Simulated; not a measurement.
## What other settings do to the phonons of YbB2 (P6/mmm)

Aim: a phonon run on YbB2 (P6/mmm) at the usual settings, then tests of other inputs against it.

Program: an electronic-structure code. Level of theory: DFT PBEsol, scalar-relativistic, plane waves, PAW. Results are calculated unless marked as measured.

## Step 1: Starting point

It takes space group P6/mmm (No. 191, hexagonal). The conventional cell has a = 3.197 Å, b = 3.197 Å, c = 3.788 Å, α = 90.00°, β = 90.00°, γ = 120.00°. Nearest to Yb lie 12 B at 2.64 Å. Nearest to B lie 3 B at 1.85 Å and 6 Yb at 2.64 Å. Farther neighbours are not listed.

## Step 2: Zone-centre response

The cell comes from relaxations at this level that are not shown. The zone centre comes first: it holds the modes that light can see, as far as symmetry allows. No field response is asked, since the mesh shows no gap.

The input, input.yaml:

```yaml
crystal:
  lattice:
    - [3.1965527473, 0.0, 0.0]
    - [-1.5982763736, 2.7682958837, 0.0]
    - [0.0, 0.0, 3.7877156602]
  atoms:
    - { symbol: Yb, position: [0.0, 0.0, 0.0] }
    - { symbol: B, position: [0.3333333333, 0.6666666667, 0.5] }
    - { symbol: B, position: [0.6666666667, 0.3333333333, 0.5] }
kpoints:
  mp_grid: { grid: [15, 15, 12] }
hamiltonian:
  xc: pbesol
scf:
  occupations: { method: methfessel_paxton, width: 0.2 }
output:
  eigenvalues: true
phonons:
  method: dfpt
```

On the command line:

```sh
$ dft run input.yaml --threads 8 --pin off --max-ram 14336MiB --backend cpu --events-out ev --progress --plain --runs-dir out
```

Numbers of over 12 decimals in the logs are rounded to 6 here.

Log:

```text
zone centre: on kpoints.mp_grid the ground state, and the responses unless they are solved on pairs of k-points, stand on 448 of the mesh's 2700 k-points, reduced under 4 symmetry operations, with k and −k counted as one. Each operation leaves every solved displacement unchanged or reverses it
Engine: dft, x86_64-unknown-linux-gnu
Pseudopotentials: kind: paw
Pseudopotential: Yb, paw, valence charge 24, recommended cutoff 420 eV (normal), Yb.paw
Pseudopotential: B, paw, valence charge 3, recommended cutoff 420 eV (normal), B.paw
Functional definition: PBEsol
  exchange = pbesol_x
  correlation = pbesol_c
Crystal: 3 atoms, lattice volume = 33.518 Å³
Basis set: ecut = 420 eV, 661 PW (Γ), exchange–correlation on 48×48×54 points (8 copies of the dense FFT grid, shifted against one another)
Bands: 19, of which v1, the nominal top of the filled ones, is band 15 counted from 1 (14 counted from 0)
Symmetry: 24 space group operations
k-points: 448 of 2700 (irreducible under 4 space group operations, time reversal used)
Non-local potential: Yb, projectors of the file, l = 0: 3, l = 1: 2, l = 2: 2, l = 3: 3
Non-local potential: B, projectors of the file, l = 0: 2, l = 1: 2, l = 2: 1
PAW form: soft (Blöchl's): semilocal exchange-correlation on the pseudo side does not see the compensation charge
PAW frozen core: Yb, regenerated for the run's functional, and the local potential with it (the file was generated under x = pbe(κ = 0.804, μ = 0.219515), c = pbe(β = 0.066725))
PAW frozen core: B, regenerated for the run's functional, and the local potential with it (the file was generated under x = pbe(κ = 0.804, μ = 0.219515), c = pbe(β = 0.066725))
PAW one-centre angular grid: Yb, 590 points (default); XC on 64 Gauss nodes
PAW one-centre angular grid: B, 110 points (default); XC on 64 Gauss nodes
Initial density: superposition of atomic densities (chi_scale 0.1, normalization cell)
Initial wavefunctions: pseudopotential atomic-orbital guess
Functional: x = pbesol(κ = 0.804, μ = 0.123457), c = pbesol(β = 0.046)
SCF iter   1: F=—  HF=-13988.245860 eV  |F-HF|=—  |Δ(HF+E_count)|=         —  Δρ=4.15e-1  dr2=5.64e1  ethr=3.10e-3  ⟨swp⟩=5.0  Hψ=41391  notcnv=0
preconditioner: auto → none  [metal: Δε(μ)=0.001 eV  Ē_g=10.209 eV  σ=0.200 eV  W_gap=0.00  n_scr=8 (ndim 8)  ℏωp=33.9 eV  f_vac=0.000  D(μ)=21.47/eV (n_scr^D=732)  sad-step TF]
SCF iter   2: F=—  HF=-13985.928448 eV  |F-HF|=—  |Δ(HF+E_count)|=    2.32e0  S|Δr|=    0.00e0  Δρ=2.97e-1  dr2=3.00e1  ethr=3.10e-3  ⟨swp⟩=3.2  Hψ=18435  notcnv=0
SCF iter   3: F=—  HF=-13984.568597 eV  |F-HF|=—  |Δ(HF+E_count)|=    1.36e0  S|Δr|=    0.00e0  Δρ=2.14e-1  dr2=1.30e1  ethr=3.10e-3  ⟨swp⟩=3.2  Hψ=21306  notcnv=0
SCF iter   4: F=—  HF=-13983.284198 eV  |F-HF|=—  |Δ(HF+E_count)|=    1.28e0  S|Δr|=    0.00e0  Δρ=4.01e-2  dr2=3.98e-1  ethr=3.10e-3  ⟨swp⟩=3.1  Hψ=20931  notcnv=0
SCF iter   5: F=—  HF=-13983.240884 eV  |F-HF|=—  |Δ(HF+E_count)|=   4.33e-2  S|Δr|=    0.00e0  Δρ=2.50e-2  dr2=1.58e-1  ethr=1.33e-3  ⟨swp⟩=2.9  Hψ=18269  notcnv=0
SCF iter   6: F=—  HF=-13983.224872 eV  |F-HF|=—  |Δ(HF+E_count)|=   1.60e-2  S|Δr|=    0.00e0  Δρ=3.02e-3  dr2=1.40e-3  ethr=5.26e-4  ⟨swp⟩=1.1  Hψ=8545  notcnv=0
SCF iter   7: F=—  HF=-13983.224310 eV  |F-HF|=—  |Δ(HF+E_count)|=   5.62e-4  S|Δr|=    0.00e0  Δρ=2.18e-3  dr2=4.77e-4  ethr=4.67e-6  ⟨swp⟩=2.0  Hψ=15165  notcnv=0
SCF iter   8: F=—  HF=-13983.223984 eV  |F-HF|=—  |Δ(HF+E_count)|=   3.26e-4  S|Δr|=    0.00e0  Δρ=1.33e-3  dr2=1.86e-4  ethr=1.59e-6  ⟨swp⟩=1.1  Hψ=8639  notcnv=0
SCF iter   9: F=—  HF=-13983.223785 eV  |F-HF|=—  |Δ(HF+E_count)|=   1.98e-4  S|Δr|=    0.00e0  Δρ=1.07e-3  dr2=3.05e-4  ethr=6.19e-7  ⟨swp⟩=2.5  Hψ=14636  notcnv=0
SCF iter  10: F=—  HF=-13983.223729 eV  |F-HF|=—  |Δ(HF+E_count)|=   5.60e-5  S|Δr|=    0.00e0  Δρ=2.27e-4  dr2=1.07e-5  ethr=6.19e-7  ⟨swp⟩=1.1  Hψ=8559  notcnv=0
SCF iter  11: F=—  HF=-13983.223725 eV  |F-HF|=—  |Δ(HF+E_count)|=   4.14e-6  S|Δr|=    0.00e0  Δρ=8.23e-5  dr2=1.86e-6  ethr=3.56e-8  ⟨swp⟩=2.0  Hψ=14104  notcnv=0
SCF iter  12: F=—  HF=-13983.223725 eV  |F-HF|=—  |Δ(HF+E_count)|=   2.74e-7  S|Δr|=    0.00e0  Δρ=2.23e-5  dr2=1.45e-7  ethr=6.20e-9  ⟨swp⟩=1.8  Hψ=9255  notcnv=0
SCF iter  13: F=—  HF=-13983.223725 eV  |F-HF|=—  |Δ(HF+E_count)|=   1.94e-8  S|Δr|=    0.00e0  Δρ=1.04e-6  dr2=3.12e-10  ethr=4.82e-10  ⟨swp⟩=2.0  Hψ=12005  notcnv=0
SCF iter  14: F=—  HF=-13983.223725 eV  |F-HF|=—  |Δ(HF+E_count)|=  2.91e-10  S|Δr|=    0.00e0  Δρ=3.37e-7  dr2=2.37e-11  ethr=1.04e-12  ⟨swp⟩=2.7  Hψ=17007  notcnv=0
SCF iter  15: F=-13983.223725 eV  HF=-13983.223725 eV  |F-HF|=9.09e-12  |Δ(HF+E_count)|=  5.46e-12  S|Δr|=    0.00e0  Δρ=1.07e-7  dr2=2.90e-12  ethr=1.00e-12  ⟨swp⟩=7.0  Hψ=46902  notcnv=0
SCF 1 converged in 15 iterations: F = -13983.223725 eV  dr2 = 2.90e-12
  greatest PAW one-centre occupation: 0.997 electrons in one spin orbital (limit 2), on the Yb atom at site 0 (counted from 0), in its partial waves of l = 0
DFPT response loops at Γ: preconditioner auto → Kerker (q_TF=auto, 2.678 Å⁻¹) (partly filled bands, converged f_vac=0.000); β = 1.00, the filter's whole step (`scf.mixing.beta` (0.50) is not read by the response loops under this deck's `scf.mixing.preconditioner`; to damp them name `kerker` or `kerker_dos`, under which they read `scf.mixing.beta`, and type it under 1.00, their step now; both keys bind the ground state too); Broyden in place of MSR1
SCF converged after 15 iterations
Stability not checked: this state was not tested for a lower state beside it, because cold or Methfessel-Paxton smearing, or corrected tetrahedra, fill the levels in a way that the test cannot read (fill_not_monotonic; see scf.lower_state_search)
Free energy (F): -13983.223725 eV
Harris-Foulkes:  -13983.223725 eV  (|F-HF|=9.09e-12)
Internal energy: -13983.283774 eV  (E = F + TS)
E sigma→0 (E₀):  -13983.238737 eV
Entropy (-TS):   0.060049 eV (20.016 meV/atom)
Fermi energy:    15.195960 eV
--- Per-component energies (eV) ---
  E_band       = 176.027787
  E_kinetic    = 468.094122
  E_local      = -5631.575455  (includes V_loc(G=0)·N_el)
  E_nonlocal   = 548.490926
  E_hartree    = 2474.214242
  E_xc         = -233.773508
  E_vxc        = -289.213219  (∫ρ·V_xc dr)
  E_paw        = -7372.812298  (= ΣΔE_a)
  E_vpaw       = 131.802787  (= ΣTr[D̂ρ^β])
  E_aug_tail   = -0.000004  (compensation charges beyond the density's cutoff)
  E_ewald      = -4237.080415
  E_core_change = 1.158616  (= ΣΔE_core)
  E_smearing   = 0.060049  (= −TS)
  E_closure    = -0.000000  (closes the sum)
  Σ components = -13983.223725   (vs F -13983.223725, Δ=0.00e0)
--- Band table (eV; the first three rows and the last of 448) ---
  k-point 0: bands = [... 11 lower, 14.8138, 14.8716, 14.8716, 14.9075, 15.3421, 21.8262, 21.8262, 21.9991]
  k-point 1: bands = [... 11 lower, 14.8764, 14.9075, 14.9993, 14.9993, 15.7566, 21.3556, 21.3556, 21.6519]
  k-point 2: bands = [... 11 lower, 14.8900, 14.9075, 15.2516, 15.2516, 16.5812, 20.4782, 20.4782, 21.1924]
  k-point 447: bands = [... 11 lower, 14.8572, 14.8811, 14.9150, 14.9740, 15.2659, 21.7367, 22.6574, 23.2337]
--- Phonons (Γ-DFPT): 4 representative perturbations + reference, on 448 of 2700 k-points (Σ response iterations 12) ---
  k mesh reduced under 4 symmetry operations, with k and −k counted as one. Each operation leaves every solved displacement unchanged or reverses it
  ASR residual: 9.678e-5 → 0.000e0 eV/Å²; symmetrization residual: 4.528e-7 eV/Å²
  ASR residual per site (eV/Å²): 9.68e-5 1.92e-5 1.92e-5
  Γ frequencies (cm⁻¹): 0.00 0.00 0.00 283.32 283.32 352.78 580.96 584.92 584.92
  non-analytic LO–TO correction: not included (Born effective charges unavailable; polar crystals: no LO–TO splitting at Γ)
```

Run time: 15 s. Hardware: 8 threads of Intel Xeon Platinum 8488C (Sapphire Rapids), shared host; peak memory 1.3 GiB.

This step gave:

| Item | Value |
| --- | --- |
| volume per atom | 11.17 Å³ |
| gap on the k-mesh | 0 eV |
| sum-rule residual before enforcement | 9.68e-5 eV/Å² |
| point group | 6/mmm |
| highest optical mode at the zone centre (no LO-TO term) | 584.9 cm⁻¹ |
| lowest optical zone-centre mode | 283.3 cm⁻¹ |

Patterns of degenerate modes are one choice out of their space. The modes at Γ (shares of kinetic energy by element, %):

```tsv
mode	frequency (cm⁻¹)	symmetry	Yb %	B %
1	0.0	acoustic	89	11
2	0.0	acoustic	89	11
3	0.0	acoustic	89	11
4	283.3	E1u	11	89
5	283.3	E1u	11	89
6	352.8	A2u	11	89
7	581.0	B1g	0	100
8	584.9	E2g	0	100
9	584.9	E2g	0	100
```

Displacements in mode 4 (283.3 cm⁻¹), the largest set to 1:
```
Yb1  0.00 -0.12  0.00
B2   0.00  1.00  0.00
B3   0.00  1.00  0.00
```

Displacements in mode 9 (584.9 cm⁻¹), the largest set to 1:
```
Yb1  0.00  0.00  0.00
B2   1.00 -0.02  0.00
B3  -1.00  0.02  0.00
```

Before it was imposed, the acoustic sum rule was missed by 9.7e-5 eV/Å². Small misses are needed for a sound result but don't prove that mesh and cutoff are converged. The lowest optical mode is real, 283 cm⁻¹.

## Step 3: Response at finite wavevector

Stability and thermal properties need the whole zone. Linear response on a 3×3×4 q mesh gives force constants as far as a supercell of that size would.

input.yaml, as its differences from that of step 2:

```diff
@@ -19 +19,9 @@
   method: dfpt
+  qmesh: [3, 3, 4]
+  temperatures: { t_max: 1000, t_step: 50 }
+  qpath:
+    path:
+      - [[0.0, 0.0, 0.0], [0.5, 0.0, 0.0], [0.33333333, 0.33333333, 0.0], [0.0, 0.0, 0.0], [0.0, 0.0, 0.5], [0.5, 0.0, 0.5], [0.33333333, 0.33333333, 0.5], [0.0, 0.0, 0.5]]
+      - [[0.5, 0.0, 0.5], [0.5, 0.0, 0.0]]
+      - [[0.33333333, 0.33333333, 0.5], [0.33333333, 0.33333333, 0.0]]
+    npoints: 10
```

Log:

```text
Warning: phonons: the dynamical matrix that this run interpolates holds no multipole term above the dipole-dipole one, and a site of this crystal is no centre of inversion, so its interpolated transverse optical and acoustic branches and sound speeds can stay off near Gamma, and the density of states and the thermodynamics with them. What a run solves at a wave vector of phonons.qpoints, Gamma apart, where the deck admits one, is free of this, and under fd what a larger phonons.supercell samples
[...]
Crystal: 3 atoms, lattice volume = 33.518 Å³
Basis set: ecut = 420 eV, 661 PW (Γ), exchange–correlation on 48×48×54 points (8 copies of the dense FFT grid, shifted against one another)
Bands: 19, of which v1, the nominal top of the filled ones, is band 15 counted from 1 (14 counted from 0)
Symmetry: 24 space group operations
k-points: 189 of 2700
[...]
SCF iter   1: F=—  HF=-13988.245505 eV  |F-HF|=—  |Δ(HF+E_count)|=         —  Δρ=4.15e-1  dr2=5.64e1  ethr=3.10e-3  ⟨swp⟩=5.0  Hψ=17597  notcnv=0
[...]
SCF iter  15: F=-13983.223725 eV  HF=-13983.223725 eV  |F-HF|=0.00e0  |Δ(HF+E_count)|=  3.64e-12  S|Δr|=    0.00e0  Δρ=9.35e-8  dr2=2.24e-12  ethr=1.00e-12  ⟨swp⟩=5.9  Hψ=17955  notcnv=0
SCF 1 converged in 15 iterations: F = -13983.223725 eV  dr2 = 2.24e-12
[...]
iter 1 solved again at ethr=2.21e-8 eV; its pass at ethr=3.10e-3 eV (dr2=6.64e-6 eV) is discarded
SCF iter   1: F=—  HF=-13983.223725 eV  |F-HF|=—  |Δ(HF+E_count)|=         —  Δρ=4.69e-7  dr2=4.61e-11  ethr=2.21e-8  ⟨swp⟩=5.0  Hψ=32349  notcnv=0
eigensolver tolerance schedule: the retry pair's looser diagonalisation over-reported the residual by 144096.93 of it (diagonalisation noise at an unbounded share of the residual, at the tolerance the schedule requests for it); recorded, not acted on — ethr = c·dr2/N_el stays at c = 1.0e-1
[...]
SCF iter   2: F=—  HF=-13983.223725 eV  |F-HF|=—  |Δ(HF+E_count)|=   1.65e-7  S|Δr|=    0.00e0  Δρ=4.08e-7  dr2=3.49e-11  ethr=1.00e-12  ⟨swp⟩=4.0  Hψ=10600  notcnv=0
[...]
SCF iter   4: F=-13983.223725 eV  HF=-13983.223725 eV  |F-HF|=1.82e-12  |Δ(HF+E_count)|=  1.82e-12  S|Δr|=    0.00e0  Δρ=1.10e-7  dr2=2.48e-12  ethr=1.00e-12  ⟨swp⟩=2.9  Hψ=7575  notcnv=0
SCF 2 converged in 4 iterations: F = -13983.223725 eV  dr2 = 2.48e-12
phonons: the bands overlap, so this run is a metal and interpolates without the dipole-dipole term. If the crystal is really an insulator or semiconductor, its LO-TO splitting is missing
NSCF: frozen V_eff on 189 k-points
[...]
DFPT response loops at q = (0, 0, 0) (fractional): preconditioner auto → Kerker (q_TF=auto, 2.678 Å⁻¹) (partly filled bands, converged f_vac=0.000); β = 1.00, the filter's whole step (`scf.mixing.beta` (0.50) is not read by the response loops under this deck's `scf.mixing.preconditioner`; to damp them name `kerker` or `kerker_dos`, under which they read `scf.mixing.beta`, and type it under 1.00, their step now; both keys bind the ground state too); Broyden in place of MSR1
[...]
SCF converged after 15 iterations
[...]
Free energy (F): -13983.223725 eV
[...]
Internal energy: -13983.283774 eV  (E = F + TS)
E sigma→0 (E₀):  -13983.238737 eV
Entropy (-TS):   0.060049 eV (20.016 meV/atom)
Fermi energy:    15.195960 eV
[...]
--- Band table (eV; the first three rows and the last of 189) ---
  k-point 0: bands = [... 11 lower, 14.8138, 14.8716, 14.8716, 14.9075, 15.3421, 21.8262, 21.8262, 21.9991]
  k-point 1: bands = [... 11 lower, 14.8764, 14.9075, 14.9993, 14.9993, 15.7566, 21.3556, 21.3556, 21.6519]
  k-point 2: bands = [... 11 lower, 14.8900, 14.9075, 15.2516, 15.2516, 16.5812, 20.4782, 20.4782, 21.1924]
  k-point 188: bands = [... 11 lower, 14.8622, 14.8622, 14.8836, 14.8836, 14.9673, 21.8186, 24.0771, 24.4117]
--- Phonons (Γ-DFPT): 4 representative perturbations + reference (Σ response iterations 12) ---
  ASR residual: 8.145e-5 → 0.000e0 eV/Å²; symmetrization residual: 2.621e-7 eV/Å²
  ASR residual per site (eV/Å²): 8.14e-5 1.93e-5 1.93e-5
  Γ frequencies (cm⁻¹): 0.00 0.00 0.00 283.32 283.32 352.78 580.96 584.92 584.92
--- Phonons (arbitrary-q DFPT): 9 irreducible q on the 3×3×4 mesh ---
  q = [0.0000, 0.0000, 0.0000] (star 1, of the zone-centre solve; hermiticity 5.88e-8, symmetrization 5.81e-11): -0.00 0.00 0.00 283.32 283.32 352.78 580.96 584.92 584.92
  q = [0.0000, 0.0000, 0.2500] (star 2, 4 solved perturbations in 2184 linear systems a pass and spin channel, the states on 768 of 2700 k-point pairs; hermiticity 6.30e-8, symmetrization 2.44e-9): 78.46 78.46 107.37 285.71 285.71 377.70 558.38 565.63 565.63
[...]
q = [0.0000, 0.3333, 0.0000] (star 6, 6 solved perturbations on 840 of 2700 k-point pairs; hermiticity 5.46e-8, symmetrization 4.31e-10): 95.25 114.29 145.99 406.45 410.18 517.17 546.62 601.18 637.18
[...]
sum rule: each row above includes the acoustic sum rule's correction from the zone centre's row sums; it moved no ω² by more than (0.70 cm⁻¹)²
  mesh force constants: q→R imaginary residual 1.31e-16; ASR residual 8.145e-5 → 0.000e0 eV/Å²; symmetrization residual 1.066e-14 eV/Å²
  interpolated dispersion: 93 rows × 9 modes
  density of states and harmonic sums: on the 24×24×16 q-mesh, interpolated from the force constants of a 3×3×4 supercell (no non-analytic term)
  largest difference from the sums on the solved wave vectors: F 1.81e-2 eV, S 2.53e-5 and C_V 7.15e-6 eV/K
  zero-point energy: 0.214944 eV/cell   skipped modes (ω ≤ 0): 3   left out of the sums: 3.62e-5 of the cell's modes: C_V's classical limit lies that fraction below 3 k_B per atom; for a crystal, a wire or a layer, F and S can be off by more, and a phonons.interpolated_qmesh denser along its periods is the remedy for the sampling
```

The job ended after 3.3 min (8 threads; peak memory 2.8 GiB).

This step gave:

| Item | Value |
| --- | --- |
| sum-rule residual before enforcement | 8.14e-5 eV/Å² |
| lowest frequency on the path | 0 cm⁻¹ |
| highest frequency on the path or at a solved wavevector | 659.1 cm⁻¹ |
| mean frequency | 385.3 cm⁻¹ |
| Debye temperature (second moment) | 809 K |
| logarithmic mean frequency | 312.1 cm⁻¹ |
| lowest mode on the q mesh (acoustic modes at Γ apart) | 78.46 cm⁻¹ |
| zero-point energy per atom | 71.65 meV |
| heat capacity at 300 K | 18.27 J/(mol atoms K) |
| vibrational entropy at 300 K | 18.77 J/(mol atoms K) |
| edges of the widest gap between branches, on path and mesh | 162.7, 283.3 cm⁻¹ |

Frequencies (cm⁻¹) solved at each irreducible wavevector; negative means imaginary. Frequencies by wavevector, by row:

```tsv
q in reciprocal lattice units	star	mode 1	mode 2	mode 3	mode 4	mode 5	mode 6	mode 7	mode 8	mode 9
0 0 0	1	0	0	0	283.3	283.3	352.8	581	584.9	584.9
0 0 0.25	2	78.5	78.5	107.4	285.7	285.7	377.7	558.4	565.6	565.6
0 0 -0.5	1	112.2	112.2	150.7	288	288	386.6	537.1	553.4	553.4
0 0.3333 0	6	95.2	114.3	146	406.4	410.2	517.2	546.6	601.2	637.2
0 0.3333 0.25	12	105	112.4	142.8	407	414.7	518.2	539.1	604.5	643.8
0 0.3333 -0.5	6	115	125.5	125.5	397.2	419.8	525.1	529	608.5	647.3
0.3333 0.3333 0	2	121	139.8	139.8	467.1	467.1	578.8	580.5	580.5	607.8
0.3333 0.3333 0.25	4	118.8	140.3	140.3	464.8	464.8	585.2	585.2	585.2	604.4
0.3333 0.3333 -0.5	2	115.2	139.6	139.6	463.9	463.9	590.5	590.5	593.3	600.8
```

Symmetry leaves 9 wavevectors to solve. The lowest mode among them, the acoustic zeros apart, lies at q = (0, 0, 0.25) and is real, 78.5 cm⁻¹.

## Step 4: Test: a larger cell

The change under test: a larger cell. A larger cell should soften most modes. Against the base run the input also has a 2×2×2 q mesh, a 16×16×12 k mesh and a cap on SCF iterations.

input.yaml, as its differences from that of step 3:

```diff
@@ -2,5 +2,5 @@
   lattice:
-    - [3.1965527473, 0.0, 0.0]
-    - [-1.5982763736, 2.7682958837, 0.0]
-    - [0.0, 0.0, 3.7877156602]
+    - [3.3883459121, 0.0, 0.0]
+    - [-1.694172956, 2.9343936367, 0.0]
+    - [0.0, 0.0, 4.0149785998]
   atoms:
@@ -10,3 +10,3 @@
 kpoints:
-  mp_grid: { grid: [15, 15, 12] }
+  mp_grid: { grid: [16, 16, 12] }
 hamiltonian:
@@ -15,2 +15,3 @@
   occupations: { method: methfessel_paxton, width: 0.2 }
+  max_iter: 60
 output:
@@ -19,3 +20,3 @@
   method: dfpt
-  qmesh: [3, 3, 4]
+  qmesh: [2, 2, 2]
   temperatures: { t_max: 1000, t_step: 50 }
```

Log:

```text
[...]
Crystal: 3 atoms, lattice volume = 39.920 Å³
Basis set: ecut = 420 eV, 793 PW (Γ), exchange–correlation on 48×48×54 points (8 copies of the dense FFT grid, shifted against one another)
Bands: 19, of which v1, the nominal top of the filled ones, is band 15 counted from 1 (14 counted from 0)
Symmetry: 24 space group operations
k-points: 210 of 3072
[...]
SCF iter   1: F=—  HF=-13985.843061 eV  |F-HF|=—  |Δ(HF+E_count)|=         —  Δρ=3.07e-1  dr2=3.88e1  ethr=3.10e-3  ⟨swp⟩=4.9  Hψ=18186  notcnv=0
[...]
SCF iter  17: F=-13982.774368 eV  HF=-13982.774368 eV  |F-HF|=3.64e-12  |Δ(HF+E_count)|=  3.64e-12  S|Δr|=    0.00e0  Δρ=3.05e-8  dr2=2.36e-13  ethr=1.00e-12  ⟨swp⟩=6.1  Hψ=19643  notcnv=0
SCF 1 converged in 17 iterations: F = -13982.774368 eV  dr2 = 2.36e-13
[...]
SCF iter   7: F=-13982.774368 eV  HF=-13982.774368 eV  |F-HF|=7.28e-12  |Δ(HF+E_count)|=    0.00e0  S|Δr|=    0.00e0  Δρ=7.71e-8  dr2=1.37e-12  ethr=1.00e-12  ⟨swp⟩=2.0  Hψ=7701  notcnv=0
SCF 2 converged in 7 iterations: F = -13982.774368 eV  dr2 = 1.37e-12
[...]
SCF converged after 17 iterations
[...]
Free energy (F): -13982.774368 eV
[...]
Internal energy: -13982.860483 eV  (E = F + TS)
E sigma→0 (E₀):  -13982.795897 eV
Entropy (-TS):   0.086115 eV (28.705 meV/atom)
Fermi energy:    12.459280 eV
Step filling:    the computed levels leave a gap of 0.0017 eV = 0.0 smearing widths at the electron count; against every level under it full and every level over it empty, smearing changes F+E_penalty+E_count by +32.312 meV and its σ→0 estimate by +10.783 meV
[...]
--- Band table (eV; the first three rows and the last of 210) ---
  k-point 0: bands = [... 11 lower, 12.1983, 12.2096, 12.2096, 12.2868, 12.5048, 17.6679, 18.4095, 18.4095]
  k-point 1: bands = [... 11 lower, 12.2131, 12.2868, 12.3413, 12.3413, 12.9489, 17.6943, 17.9914, 17.9914]
  k-point 2: bands = [... 11 lower, 12.2230, 12.2868, 12.5449, 12.5449, 13.7752, 17.2704, 17.2704, 17.7731]
  k-point 209: bands = [... 11 lower, 12.2104, 12.2112, 12.2156, 12.2419, 12.2744, 18.0665, 20.0388, 20.1949]
[...]
ASR residual: 2.542e-5 → 0.000e0 eV/Å²; symmetrization residual: 6.445e-7 eV/Å²
  ASR residual per site (eV/Å²): 2.54e-5 1.49e-7 1.49e-7
  Γ frequencies (cm⁻¹): 0.00 0.00 0.00 224.59 224.59 240.31 377.83 377.83 513.28
--- Phonons (arbitrary-q DFPT): 4 irreducible q on the 2×2×2 mesh ---
[...]
interpolated dispersion: 93 rows × 9 modes
[...]
```

Wall time 64 s (8 threads); peak memory 1.4 GiB; 7.6 min of CPU time.

The run finished. A setting was moved off its sound value on purpose, so it serves as a test and not as the result.

The fault put into the input: a cell 6 % too long on each side.

(Part 1 of 2 ends here.)

[Logs are printed without paths, hosts, clocks, repeated set-up lines and the standing remarks that a program may print on its own settings, such as how far it seeks lower states.]

[Hosts, paths, dates, database ids (printed as entryN), source tags and the programs' standing remarks are cut or masked in the printed files.]
